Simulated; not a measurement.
## Fermi-contact shifts in LiMnPO4

How far does Mn shift the 7Li, 31P and 17O resonances of LiMnPO4 at 298 K?

Program: an electronic-structure code. Level of theory: DFT, PBEsol+U, plane-wave PAW, default files (PAW set soft_2), collinear spin, scalar-relativistic. Results are calculated unless marked as measured.

### 1. The structure

It takes space group Pnma (No. 62, orthorhombic). Conventional cell: a = 9.396 Å, b = 6.423 Å, c = 5.070 Å, α = 90.00°, β = 90.00°, γ = 90.00°. Mn has 4 O at 2.11 to 2.16 Å nearest. P has 4 O at 1.55 to 1.57 Å nearest. Nearest to O lie 1 P at 1.55 Å and 1 Li at 2.00 Å and 1 Mn at 2.11 Å. O has 1 P at 1.57 Å and 1 Mn at 2.14 Å and 2 Li at 2.25 Å nearest. Nearest to O lie 1 P at 1.55 Å and 1 Mn at 2.16 Å and 2 Li at 2.48 Å. Nearest to Li lie 6 O at 2.00 to 2.48 Å. Farther neighbours and most contacts between anions are not listed.

The cell is a computed entry of the Materials Project; it need not be the form that is stable at ambient conditions. The atoms were relaxed beforehand at this level of theory at fixed cell, with all moments parallel.

### 2. Saturated spin state

With all Mn moments parallel, the spin density at each nucleus is that of the fully magnetised paramagnet. A Hubbard U holds the open shell closer to the ion than the plain functional does, which changes how much spin reaches the ligands.

input.yaml

```yaml
crystal:
  lattice:
    - [6.423005, 0.0, 0.0]
    - [0.0, 9.39589, 0.0]
    - [0.0, 0.0, 5.06954]
  atoms:
    - { symbol: Mn, position: [0.5, 0.3972642269, 0.028977562], spin: 5.0 }
    - { symbol: Mn, position: [0.0, 0.6027357731, 0.528977562], spin: 5.0 }
    - { symbol: Mn, position: [0.5, 0.8972868323, 0.4710182791], spin: 5.0 }
    - { symbol: Mn, position: [0.0, 0.1027131677, 0.9710182791], spin: 5.0 }
    - { symbol: P, position: [0.0, 0.930029193, 0.4580259474] }
    - { symbol: P, position: [0.5, 0.069970807, 0.9580259474] }
    - { symbol: P, position: [0.0, 0.4300461546, 0.0419823553] }
    - { symbol: P, position: [0.5, 0.5699538454, 0.5419823553] }
    - { symbol: O, position: [0.8051427896, 0.8604183071, 0.3300853591] }
    - { symbol: O, position: [0.1948572104, 0.8604183071, 0.3300853591] }
    - { symbol: O, position: [0.3051427896, 0.1395816929, 0.8300853591] }
    - { symbol: O, position: [0.6948572104, 0.1395816929, 0.8300853591] }
    - { symbol: O, position: [0.1948558756, 0.3604220727, 0.1699030545] }
    - { symbol: O, position: [0.8051441244, 0.3604220727, 0.1699030545] }
    - { symbol: O, position: [0.3051441244, 0.6395779273, 0.6699030545] }
    - { symbol: O, position: [0.6948558756, 0.6395779273, 0.6699030545] }
    - { symbol: O, position: [0.5, 0.9071421083, 0.8922853819] }
    - { symbol: O, position: [0.0, 0.0928578917, 0.3922853819] }
    - { symbol: O, position: [0.5, 0.4071271487, 0.6077163081] }
    - { symbol: O, position: [0.0, 0.5928728513, 0.1077163081] }
    - { symbol: O, position: [0.0, 0.9033057289, 0.7598899547] }
    - { symbol: O, position: [0.5, 0.0966942711, 0.2598899547] }
    - { symbol: O, position: [0.0, 0.4033353651, 0.7401078981] }
    - { symbol: O, position: [0.5, 0.5966646349, 0.2401078981] }
    - { symbol: Li, position: [0.2499791746, 0.2500149479, 0.5000367431] }
    - { symbol: Li, position: [0.7500208254, 0.2500149479, 0.5000367431] }
    - { symbol: Li, position: [0.2500208254, 0.7499850521, 1.0000367431] }
    - { symbol: Li, position: [0.7499791746, 0.7499850521, 1.0000367431] }
magnetization:
  spin_polarized: true
kpoints:
  mp_grid: { grid: [4, 3, 5] }
scf:
  lower_state_search: "off"
  occupations: { method: fermi_dirac, width: 0.02 }
hamiltonian:
  xc: pbesol
  hubbard: [{ species: Mn, l: d, u_eff: 3.9 }]
output:
  efg:
    contact_densities: true
    quadrupole_moments_barn: { Mn: 0.33, O: -0.02558, Li: -0.0401 }
  forces: false
  write_density: true
  write_potential: true
  elf: true
  volumetric_format: npy
```

On the command line:

```sh
> dft run input.yaml --threads 4 --pin off --max-ram 16384MiB --backend cpu --events-out ev --progress --plain --runs-dir out
```

Numbers of over 12 decimals in the logs are rounded to 6 here.

Output:

```text
[a pick of lines, long numbers rounded; other set-up, energy and force rows are left out]
Functional definition: PBEsol
Crystal: 28 atoms, lattice volume = 305.946 Å³
Basis set: ecut = 420 eV, 5983 PW (Γ)
Symmetry: 4 space group operations
Magnetic group: BNS 31.123 (UNI 221), of the structure as read, at distance tolerance 6.7e-5 Å
k-points: 18 of 60 (time reversal used)
Functional: x = pbesol(κ = 0.804, μ = 0.123457), c = pbesol(β = 0.046)
SCF iter   1: F=—  HF=-28259.631963 eV  |F-HF|=—  |Δ(HF+E_count)|=         —  Δρ=1.80e-1 (↑8.54e-2 ↓1.80e-1)  dr2=2.27e2  dr2_m=7.64e0  M=16.225 μB ∫|m|=16.225 μB  β_m=0.30  ethr=3.10e-3  ⟨swp⟩=6.4  Hψ=20443  notcnv=0  defer=233
preconditioner: auto → Kerker (q_TF=auto, 2.516 Å⁻¹)  [metal: Δε(μ)=0.010 eV  Ē_g=14.095 eV  σ=0.020 eV  W_gap=0.12  n_scr=78 (ndim 8)  ℏωp=25.8 eV  f_vac=0.000  D(μ)=35.23/eV (n_scr^D=470)]
SCF iter   2: F=—  HF=-28239.144875 eV  |F-HF|=—  |Δ(HF+E_count)|=    2.05e1  Δρ=3.63e-2 (↑3.63e-2 ↓3.46e-2)  dr2=1.55e1  dr2_m=1.75e-1  M=20.000 μB ∫|m|=20.002 μB  β_m=0.30  ethr=3.10e-3  ⟨swp⟩=4.0  Hψ=10927  notcnv=0  defer=908
preconditioner: auto → Resta (q_TF=auto, 2.516 Å⁻¹)  ε∞=4.1  [insulator: Δε(μ)=3.528 eV  Ē_g=14.738 eV  σ=0.020 eV  W_gap=1.00  n_scr=78 (ndim 8)  ℏωp=25.8 eV  f_vac=0.000  D(μ)=0.00/eV (n_scr^D=0)  ε∞_Penn≈4.1]
SCF iter   3: F=—  HF=-28236.138638 eV  |F-HF|=—  |Δ(HF+E_count)|=    3.01e0  Δρ=2.18e-2 (↑2.18e-2 ↓1.98e-2)  dr2=5.25e0  dr2_m=9.25e-2  M=20.000 μB ∫|m|=20.003 μB  β_m=0.30  ethr=3.10e-3  ⟨swp⟩=2.2  Hψ=7765  notcnv=0  defer=907
SCF iter   4: F=—  HF=-28235.458784 eV  |F-HF|=—  |Δ(HF+E_count)|=   6.80e-1  Δρ=1.53e-2 (↑1.53e-2 ↓1.44e-2)  dr2=2.35e0  dr2_m=4.32e-2  M=20.000 μB ∫|m|=20.005 μB  β_m=0.60  ethr=2.79e-3  ⟨swp⟩=2.1  Hψ=5786  notcnv=0  defer=901
SCF iter   5: F=—  HF=-28235.335372 eV  |F-HF|=—  |Δ(HF+E_count)|=   1.23e-1  Δρ=3.70e-3 (↑3.50e-3 ↓3.70e-3)  dr2=1.16e-1  dr2_m=2.57e-3  M=20.000 μB ∫|m|=20.020 μB  β_m=0.68  ethr=1.25e-3  ⟨swp⟩=3.8  Hψ=7982  notcnv=0  defer=897
SCF iter   6: F=—  HF=-28235.379669 eV  |F-HF|=—  |Δ(HF+E_count)|=   4.43e-2  Δρ=1.46e-3 (↑1.46e-3 ↓1.12e-3)  dr2=1.34e-2  dr2_m=3.38e-4  M=20.000 μB ∫|m|=20.025 μB  β_m=0.78  ethr=6.17e-5  ⟨swp⟩=3.0  Hψ=7799  notcnv=0  defer=897
SCF iter   7: F=—  HF=-28235.382175 eV  |F-HF|=—  |Δ(HF+E_count)|=   2.51e-3  Δρ=3.72e-4 (↑3.72e-4 ↓3.21e-4)  dr2=1.24e-3  dr2_m=3.46e-5  M=20.000 μB ∫|m|=20.026 μB  β_m=0.77  ethr=7.15e-6  ⟨swp⟩=2.6  Hψ=6728  notcnv=0  defer=897
SCF iter   8: F=—  HF=-28235.382508 eV  |F-HF|=—  |Δ(HF+E_count)|=   3.34e-4  Δρ=2.75e-4 (↑2.75e-4 ↓1.32e-4)  dr2=3.23e-4  dr2_m=2.90e-5  M=20.000 μB ∫|m|=20.026 μB  β_m=0.82  ethr=6.60e-7  ⟨swp⟩=2.2  Hψ=7682  notcnv=0  defer=897
SCF iter   9: F=—  HF=-28235.382602 eV  |F-HF|=—  |Δ(HF+E_count)|=   9.38e-5  Δρ=5.81e-5 (↑5.55e-5 ↓5.81e-5)  dr2=3.01e-5  dr2_m=2.36e-7  M=20.000 μB ∫|m|=20.026 μB  β_m=0.82  ethr=1.72e-7  ⟨swp⟩=2.0  Hψ=6804  notcnv=0  defer=897
SCF iter  10: F=—  HF=-28235.382802 eV  |F-HF|=—  |Δ(HF+E_count)|=   2.00e-4  Δρ=3.35e-5 (↑3.35e-5 ↓2.63e-5)  dr2=6.64e-6  dr2_m=5.85e-7  M=20.000 μB ∫|m|=20.026 μB  β_m=0.72  ethr=1.60e-8  ⟨swp⟩=2.5  Hψ=8096  notcnv=0  defer=897
SCF iter  11: F=—  HF=-28235.382802 eV  |F-HF|=—  |Δ(HF+E_count)|=   5.44e-7  Δρ=1.01e-5 (↑1.01e-5 ↓8.30e-6)  dr2=3.86e-7  dr2_m=1.31e-7  M=20.000 μB ∫|m|=20.026 μB  β_m=0.86  ethr=3.53e-9  ⟨swp⟩=2.0  Hψ=6221  notcnv=0  defer=897
SCF iter  12: F=-28235.382802 eV  HF=-28235.382802 eV  |F-HF|=1.27e-9  |Δ(HF+E_count)|=   1.73e-7  Δρ=3.13e-6 (↑3.13e-6 ↓1.46e-6)  dr2=3.43e-8  dr2_m=7.27e-9  M=20.000 μB ∫|m|=20.026 μB  ethr=5.32e-11  ⟨swp⟩=14.2  Hψ=24344  notcnv=0
SCF 1 converged in 12 iterations: F = -28235.382802 eV  dr2 = 3.43e-8
SCF converged after 12 iterations
Magnetization: 20.0000 μB (104.0000 up, 84.0000 down)
Absolute magnetization: 20.0272 μB (∫|ρ↑−ρ↓|, with the PAW one-centre terms)
Per-site moments (μB) at R_I (Å): [(4.172165, 0.872280), (4.172165, 0.872280), (4.172227, 0.872299), (4.172227, 0.872299), (0.00444943, 0.639694), (0.00444943, 0.639694), (0.00445118, 0.639708), (0.00445118, 0.639708), (0.021220, 0.641022), (0.021220, 0.641022), (0.021220, 0.641022), (0.021220, 0.641022), (0.021219, 0.641024), (0.021219, 0.641024), (0.021219, 0.641024), (0.021219, 0.641024), (0.019383, 0.645892), (0.019383, 0.645892), (0.019384, 0.645882), (0.019384, 0.645882), (0.024438, 0.639694), (0.024438, 0.639694), (0.024438, 0.639708), (0.024438, 0.639708), (0.00026071, 0.825183), (0.00026071, 0.825183), (0.00026071, 0.825183), (0.00026071, 0.825183)]
Free energy (F): -28235.382802 eV
Fermi energy:    7.729409 eV
--- PAW observables at the nuclei: V_zz in 10²¹ V/m², potentials from the cell's mean, atoms counted from 1 ---
  atom   1  Mn V_zz =    +6.218533   η = 0.3985   by run symmetry: allowed   C_q = +49.6199 MHz
            electrostatic potential = -3026.007750 V   contact ρ = 87574.290344 e/Å³   contact ρ_s (e/Å³): all electrons -3.860159, valence +6.062158
  atom   2  Mn V_zz =    +6.218533   η = 0.3985   by run symmetry: allowed   C_q = +49.6199 MHz
            electrostatic potential = -3026.007750 V   contact ρ = 87574.290344 e/Å³   contact ρ_s (e/Å³): all electrons -3.860159, valence +6.062158
[...]
electrostatic potential = -621.203856 V   contact ρ = 2142.517692 e/Å³   contact ρ_s (e/Å³): all electrons +0.322328, valence +0.359060
  atom  11  O  V_zz =    +8.612107   η = 0.3605   by run symmetry: allowed   C_q = -5.3268 MHz
            electrostatic potential = -621.203856 V   contact ρ = 2142.517692 e/Å³   contact ρ_s (e/Å³): all electrons +0.322328, valence +0.359060
  atom  12  O  V_zz =    +8.612107   η = 0.3605   by run symmetry: allowed   C_q = -5.3268 MHz
            electrostatic potential = -621.203856 V   contact ρ = 2142.517692 e/Å³   contact ρ_s (e/Å³): all electrons +0.322328, valence +0.359060
  atom  13  O  V_zz =    +8.612253   η = 0.3604   by run symmetry: allowed   C_q = -5.3269 MHz
            electrostatic potential = -621.204055 V   contact ρ = 2142.517935 e/Å³   contact ρ_s (e/Å³): all electrons +0.322346, valence +0.359075
  atom  14  O  V_zz =    +8.612253   η = 0.3604   by run symmetry: allowed   C_q = -5.3269 MHz
            electrostatic potential = -621.204055 V   contact ρ = 2142.517935 e/Å³   contact ρ_s (e/Å³): all electrons +0.322346, valence +0.359075
  atom  15  O  V_zz =    +8.612253   η = 0.3604   by run symmetry: allowed   C_q = -5.3269 MHz
            electrostatic potential = -621.204055 V   contact ρ = 2142.517935 e/Å³   contact ρ_s (e/Å³): all electrons +0.322346, valence +0.359075
  atom  16  O  V_zz =    +8.612253   η = 0.3604   by run symmetry: allowed   C_q = -5.3269 MHz
            electrostatic potential = -621.204055 V   contact ρ = 2142.517935 e/Å³   contact ρ_s (e/Å³): all electrons +0.322346, valence +0.359075
  atom  17  O  V_zz =    +7.828463   η = 0.7199   by run symmetry: allowed   C_q = -4.8421 MHz
            electrostatic potential = -621.070490 V   contact ρ = 2142.939505 e/Å³   contact ρ_s (e/Å³): all electrons +0.283078, valence +0.317011
  atom  18  O  V_zz =    +7.828463   η = 0.7199   by run symmetry: allowed   C_q = -4.8421 MHz
            electrostatic potential = -621.070490 V   contact ρ = 2142.939505 e/Å³   contact ρ_s (e/Å³): all electrons +0.283078, valence +0.317011
  atom  19  O  V_zz =    +7.827528   η = 0.7197   by run symmetry: allowed   C_q = -4.8415 MHz
            electrostatic potential = -621.070239 V   contact ρ = 2142.939422 e/Å³   contact ρ_s (e/Å³): all electrons +0.283079, valence +0.317015
  atom  20  O  V_zz =    +7.827528   η = 0.7197   by run symmetry: allowed   C_q = -4.8415 MHz
            electrostatic potential = -621.070239 V   contact ρ = 2142.939422 e/Å³   contact ρ_s (e/Å³): all electrons +0.283079, valence +0.317015
  atom  21  O  V_zz =    +8.178212   η = 0.6091   by run symmetry: allowed   C_q = -5.0584 MHz
            electrostatic potential = -621.250572 V   contact ρ = 2143.117484 e/Å³   contact ρ_s (e/Å³): all electrons +0.383258, valence +0.424298
  atom  22  O  V_zz =    +8.178212   η = 0.6091   by run symmetry: allowed   C_q = -5.0584 MHz
            electrostatic potential = -621.250572 V   contact ρ = 2143.117484 e/Å³   contact ρ_s (e/Å³): all electrons +0.383258, valence +0.424298
  atom  23  O  V_zz =    +8.179382   η = 0.6088   by run symmetry: allowed   C_q = -5.0591 MHz
            electrostatic potential = -621.250663 V   contact ρ = 2143.116575 e/Å³   contact ρ_s (e/Å³): all electrons +0.383293, valence +0.424330
  atom  24  O  V_zz =    +8.179382   η = 0.6088   by run symmetry: allowed   C_q = -5.0591 MHz
            electrostatic potential = -621.250663 V   contact ρ = 2143.116575 e/Å³   contact ρ_s (e/Å³): all electrons +0.383293, valence +0.424330
  atom  25  Li V_zz =    -0.179603   η = 0.9806   by run symmetry: allowed   C_q = +0.1741 MHz
            electrostatic potential = -169.232915 V   contact ρ = 92.867068 e/Å³   contact ρ_s (e/Å³): all electrons -0.000240, valence -0.000250
  atom  26  Li V_zz =    -0.179603   η = 0.9806   by run symmetry: allowed   C_q = +0.1741 MHz
            electrostatic potential = -169.232915 V   contact ρ = 92.867068 e/Å³   contact ρ_s (e/Å³): all electrons -0.000240, valence -0.000250
  atom  27  Li V_zz =    -0.179603   η = 0.9806   by run symmetry: allowed   C_q = +0.1741 MHz
            electrostatic potential = -169.232915 V   contact ρ = 92.867068 e/Å³   contact ρ_s (e/Å³): all electrons -0.000240, valence -0.000250
  atom  28  Li V_zz =    -0.179603   η = 0.9806   by run symmetry: allowed   C_q = +0.1741 MHz
            electrostatic potential = -169.232915 V   contact ρ = 92.867068 e/Å³   contact ρ_s (e/Å³): all electrons -0.000240, valence -0.000250
--- Band table (eV; the first three rows and the last of 36) ---
  k-point 0 ↑: bands = ["-74.0165", "-74.0165", "-74.0161", "-74.0161", "-42.9995", "-42.9995", "-42.9991", "-42.9991", "-42.8554", "-42.8553", "-42.8550", "-42.8549", "-42.8224", "-42.8222", "-42.8219", "-42.8217", "-36.7553", "-36.7552", "-36.7513", "-36.7511", "-14.7242", "-14.5696", "-14.4341", "-14.4054", "-12.2134", "-12.0856", "-12.0282", "-12.0163", "-11.9955", "-11.9947", "-11.9518", "-11.9415", "-11.9086",  [...]
  k-point 1 ↑: bands = ["-74.0165", "-74.0165", "-74.0161", "-74.0161", "-42.9995", "-42.9995", "-42.9991", "-42.9991", "-42.8554", "-42.8553", "-42.8550", "-42.8550", "-42.8224", "-42.8222", "-42.8219", "-42.8217", "-36.7553", "-36.7552", "-36.7513", "-36.7512", "-14.6858", "-14.5375", "-14.4503", "-14.4001", "-12.1919", "-12.0833", "-12.0275", "-12.0186", "-12.0077", "-12.0070", "-11.9609", "-11.9534", "-11.8966",  [...]
  k-point 2 ↑: bands = ["-74.0165", "-74.0165", "-74.0161", "-74.0161", "-42.9995", "-42.9995", "-42.9992", "-42.9991", "-42.8554", "-42.8554", "-42.8550", "-42.8550", "-42.8223", "-42.8223", "-42.8218", "-42.8218", "-36.7553", "-36.7553", "-36.7514", "-36.7513", "-14.5940", "-14.5027", "-14.4667", "-14.4120", "-12.1387", "-12.0727", "-12.0643", "-12.0516", "-12.0198", "-11.9973", "-11.9886", "-11.9488", "-11.9464",  [...]
  k-point 17 ↓: bands = ["-69.0191", "-69.0191", "-69.0188", "-69.0188", "-38.1009", "-38.1009", "-38.1006", "-38.1006", "-37.9363", "-37.9363", "-37.9360", "-37.9360", "-37.9019", "-37.9019", "-37.9016", "-37.9016", "-36.7530", "-36.7530", "-36.7529", "-36.7529", "-14.4242", "-14.4242", "-14.4031", "-14.4031", "-12.0622", "-12.0621", "-12.0430", "-12.0428", "-11.9267", "-11.9266", "-11.9003", "-11.9002", "-11.8228", [...]
Occupation matrices written to <dir>
```

It took 35 s on 4 threads of Intel Xeon 6975P-C (Granite Rapids), shared host; peak memory 2 GiB; 2.2 min of CPU time.

The cell holds 20.00 μB on 4 Mn, so S = 2.50. The contact field is B = (2μ₀/3) μB ρ_s, 7.769 T for 1 e/Å³, and A_iso = γB/(2πS) sums over all ions. The valence part leaves out the polarisation of the shells that the files keep in the core (H has none; for Li and Na most or all inner electrons count as valence):

```
site  atom  atoms in cell                                         links to Mn  field (T)  valence part (T)  A_iso (MHz)
  Li    25              4               6 Mn through links of 102 to 105° (6)   -0.00186          -0.00195      -0.0123
   P     5              4  4 Mn through links of 105 to 110° (2) and 122° (2)       2.13              2.08         14.7
O(1)     9              8                            bonded to 1 Mn at 2.11 Å       2.50              2.79        -5.78
O(2)    17              4                            bonded to 1 Mn at 2.14 Å       2.20              2.46        -5.08
O(3)    21              4                            bonded to 1 Mn at 2.16 Å       2.98              3.30        -6.88
```

Spin density in the bc plane at fractional x = 0.000, with atoms of Mn and P and O within 0.2 Å of it.

Values in e/Å³, 8 rows by 16 columns, each cell a mean:
```
0.5 4.4 2.6 0.2 0.0 0.0 0.0 0.0 0.0 0.0 0.0 0.0 0.0 0.0 0.0 0.0
0.1 0.3 0.3 0.1 0.0 0.0 0.0 0.0 0.0 0.1 0.0 0.0 0.0 0.0 0.0 0.0
0.0 0.0 0.0 0.0 0.0 0.0 0.0 0.0 0.2 0.9 0.6 0.1 0.0 0.0 0.0 0.0
0.0 0.0 0.0 0.0 0.0 0.0 0.0 0.0 0.7 5.6 3.4 0.2 0.0 0.0 0.0 0.0
0.0 0.0 0.0 0.0 0.0 0.0 0.0 0.0 0.3 1.6 1.1 0.1 0.0 0.0 0.0 0.0
0.0 0.0 0.0 0.0 0.0 0.0 0.0 0.0 0.0 0.0 0.0 0.0 0.0 0.0 0.0 0.0
0.1 0.2 0.1 0.0 0.0 0.0 0.0 0.0 0.0 0.0 0.0 0.0 0.0 0.0 0.0 0.0
0.5 3.5 2.0 0.2 0.0 0.0 0.0 0.0 0.0 0.0 0.0 0.0 0.0 0.0 0.0 0.0
```
Columns run along b (9.4 Å), rows up along c (5.1 Å). Atoms in or near the plane, at fractional coordinates: Mn at (0.60, 0.53), Mn at (0.10, 0.97), P at (0.93, 0.46), P at (0.43, 0.04), O at (0.09, 0.39), O at (0.59, 0.11), O at (0.90, 0.76), O at (0.40, 0.74).

[end of part 1 of 2]

[Logs are printed without paths, hosts, clocks, repeated set-up lines and the standing remarks that a program may print on its own settings, such as how far it seeks lower states.]

[Hosts, paths, dates, database ids (printed as entryN), source tags and the programs' standing remarks are cut or masked in the printed files.]
